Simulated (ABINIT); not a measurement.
# NiO2 (P-3m1): G0W0 on several meshes in ABINIT, part 2 of 2

Aim: the GW shift of NiO2 (P-3m1) against the k mesh.

ABINIT 10.8.3.22 (patched build); LDA and many-body steps on it, plane waves. Known limits of the many-body steps: not at the basis limit; no spin polarisation; d states lean on the start; coarse k mesh.

So far. Step 4 (3×3×2): The gap on the mesh goes from 1.12 eV to 2.00 eV, a correction of +0.88 eV. Step 5 (Empty states on the mesh, 6×6×4 mesh, 39 bands): On this mesh the gap is 0.905 eV.

## Step 7: 6×6×4

This step: G0W0 on LDA, plane waves, norm-conserving pseudopotentials.

The input, run.abi:

```
acell 3*1.0 Angstrom
rprim 
  2.798781865034 -0.000000000008 0.000000000000
  -1.399390932510 2.423816194775 0.000000000000
  0.000000000000 0.000000000000 4.618273000000
ntypat 2
znucl 28 8
natom 3
typat 1 2 2
xred 
  0.000000000000 0.000000000000 0.500000000000
  0.666666666667 0.333333333333 0.706039000000
  0.333333333333 0.666666666667 0.293961000000
pp_dirpath "pseudos"
pseudos "Ni.upf, O.upf"
ecut 45
ngkpt 6 6 4
nshiftk 1
shiftk 0 0 0
kptopt 1
chksymbreak 0
istwfk *1
occopt 1
irdwfk 1
optdriver 4
nband 35
gwcalctyp 0
ecutsigx 45
symsigma 1
nkptgw 3
kptgw 
  0.1666666667 0.0000000000 0.5000000000
  0.3333333333 0.0000000000 0.2500000000
  0.0000000000 0.0000000000 0.0000000000
bdgw 
  14 17
  14 17
  14 17
ecuteps 4.2
irdscr 1
ppmodel 1
indata_prefix "in"
outdata_prefix "out"
tmpdata_prefix "tmp"
```

Launch:

```console
> abinit run.abi > log
```

Numbers of over 12 decimals in the logs are rounded to 6 here.

Output:

```text
.Version 10.8.3.22 of ABINIT. v10.8.2 released Aug 2026.

 Symmetries : space group P-3 m 1 (#164); Bravais hP (primitive hexag.)
[... echo of the input left out ...]
== DATASET  1 ==================================================================
-   mpi_nproc: 1, omp_nthreads: -1 (-1 if OMP is not activated)

--- !DatasetInfo
iteration_state: {dtset: 1, }
dimensions: {natom: 3, nkpt: 24, mband: 35, nsppol: 1, nspinor: 1, nspden: 1, mpw: 3078, }
cutoff_energies: {ecut:  45.0, pawecutdg:  -1.0, }
electrons: {nelect:   3.00000000E+01, charge:   0.00000000E+00, occopt:   1.00000000E+00, tsmear:   1.00000000E-02, }

 SIGMA: Calculation of the GW corrections

 Based on a program developped by R.W. Godby, V. Olevano, G. Onida, and L. Reining.
 Incorporated in ABINIT by V. Olevano, G.-M. Rignanese, and M. Torrent.
.Using double precision arithmetic ; gwpc =  8

[... cell and pseudopotentials left out ...]
--------------------------------------------------------------------------------

 ==== K-mesh for the wavefunctions ====
 Number of points in the irreducible wedge :    24
[... list of points left out ...]
 Together with 12 symmetry operations and time-reversal symmetry
 yields   144 points in the full Brillouin Zone.

 ==== Q-mesh for screening function ====
 Number of points in the irreducible wedge :    24
[... list of points left out ...]
 Together with 12 symmetry operations and time-reversal symmetry
 yields   144 points in the full Brillouin Zone.

 vcoul_init : cutoff-mode = AUXILIARY_FUNCTION
 q-points for optical limit:   1
     1)      0.000010    0.000020    0.000030
 setmesh: FFT mesh size selected  =    27x   27x   54
          total number of points  =        39366

 Number of electrons calculated from density =   30.0000; Expected =   30.0000
[...]
number of plane-waves for wavefunctions          3021
 number of bands                                    35
 number of q-points in IBZ                          24
 number of frequencies                               2
 number of real frequencies                          1
 number of imag frequencies                          1

 matrix elements of self-energy operator (all in [eV])

 Perturbative Calculation

--- !SelfEnergy_ee
iteration_state: {dtset: 1, }
kpoint     : [   0.167,    0.000,    0.500, ]
spin       : 1
KS_gap     :    1.319
QP_gap     :    2.082
Delta_QP_KS:    0.763
data: !SigmaeeData |
     Band     E0 <VxcDFT>   SigX SigC(E0)      Z dSigC/dE  Sig(E)    E-E0       E
       14   2.156 -24.982 -30.891   6.614   0.721  -0.387 -24.473   0.508   2.664
       15   2.969 -27.554 -34.280   7.448   0.712  -0.404 -27.039   0.515   3.484
       16   4.288 -26.877 -23.340  -1.774   0.725  -0.380 -25.599   1.277   5.566
[...]
--- !SelfEnergy_ee
iteration_state: {dtset: 1, }
kpoint     : [   0.333,    0.000,    0.250, ]
spin       : 1
KS_gap     :    1.366
QP_gap     :    2.132
Delta_QP_KS:    0.766
data: !SigmaeeData |
     Band     E0 <VxcDFT>   SigX SigC(E0)      Z dSigC/dE  Sig(E)    E-E0       E
[...]
--- !SelfEnergy_ee
iteration_state: {dtset: 1, }
kpoint     : [   0.000,    0.000,    0.000, ]
spin       : 1
KS_gap     :    2.461
QP_gap     :    3.338
Delta_QP_KS:    0.877
data: !SigmaeeData |
     Band     E0 <VxcDFT>   SigX SigC(E0)      Z dSigC/dE  Sig(E)    E-E0       E
[...]
16   5.048 -27.156 -23.235  -2.050   0.718  -0.393 -25.813   1.343   6.391
       17   5.048 -27.156 -23.235  -2.050   0.718  -0.393 -25.813   1.343   6.391

== END DATASET(S) ==============================================================
================================================================================

 -outvars: echo values of variables after computation  --------
           etotal      0.0000000000E+00
            nband          35
             nkpt          24
          spgroup         164
 [... the other variables as echoed above ...]

 Calculation completed.
```

Wall time 18 s (1 MPI rank of Arm Neoverse V2, shared host); peak memory 0.41 GiB.

This step gave:

| Item | Value |
| --- | --- |
| G0W0 gap on the points computed | 1.665 eV |
| starting gap on the mesh | 0.9051 eV |
| k of the valence top | 0.1667, 0, 0.5 |
| k of the conduction bottom | 0.3333, 0, 0.25 |
| Z at the valence top | 0.712 |
| Z at the conduction bottom | 0.725 |
| least direct G0W0 gap on the computed points | 2.082 eV |

Against G0W0 in ABINIT (3×3×2 mesh, 35 bands, screening to 114.3 eV, Godby-Needs plasmon pole), the gap moves by −0.340 eV.

## Step 8: Side by side

Times are wall times on 1 MPI rank of Arm Neoverse V2, shared host, good to a factor of about two. A run's time includes the screening step that it read.

```
  run   mesh  bands  screening cutoff (eV)  DFT gap (eV)  gap on the mesh (eV)  direct (eV)  ε∞ used     time
3×3×2  3×3×2     35                  114.3         1.123                 2.005        2.527     9.43    9.3 s
6×6×4  6×6×4     35                  114.3         0.905                 1.665        2.082    12.91  1.7 min
```

## Step 9: Results

| Item | Value |
| --- | --- |
| 3×3×2 | 2.005 eV |
| 6×6×4 | 1.665 eV |
| known limits | not at the basis limit; no spin polarisation; d states lean on the start; coarse k mesh |

**Reading.** 6×6×4: −0.340 eV against 3×3×2, −0.218 eV of it in the start. Bands and cutoff are finite, so the gap is not at the basis limit. The miss can reach some tenths of an eV and take either sign; the mesh is an error of its own. In the G0W0 runs levels were corrected at 3 k points alone, so a gap called «on the mesh» is the least over those, and an edge elsewhere would be missed. A denser mesh or path gives a starting gap of 0.87 eV: the GW mesh misses a band edge, so its gaps are not the fundamental one. The 3×3×2 mesh is coarse for this cell, which bears on the long-range parts of exchange and screening. The runs have no spin polarisation. For a closed low-spin shell that is the natural state; where a d or f shell is open it is a constraint, and the gap is then not the crystal's own. With d states at the gap, one-shot GW leans hard on its start.

[Paths, hosts, dates, memory and timing lines, banners, echoed tables and standing remarks are left out of the program output.]

[Logs are printed without paths, hosts, clocks, repeated set-up lines and the standing remarks that a program may print on its own settings, such as how far it seeks lower states.]

[Runs of the session that timed out or met a known fault of the program may be left out.]

[Hosts, paths, dates, database ids (printed as entryN), source tags and the programs' standing remarks are cut or masked in the printed files.]

[G0W0 gaps are taken among the corrected bands and points alone; a level outside them can change the order at an edge.]

[Where the unnamed code stands beside ABINIT at settings called matched, ABINIT's density can come from a denser mesh and the files from another edition; pairs whose starting gaps differed by over 0.03 eV were left out, so agreement reads better than it is.]
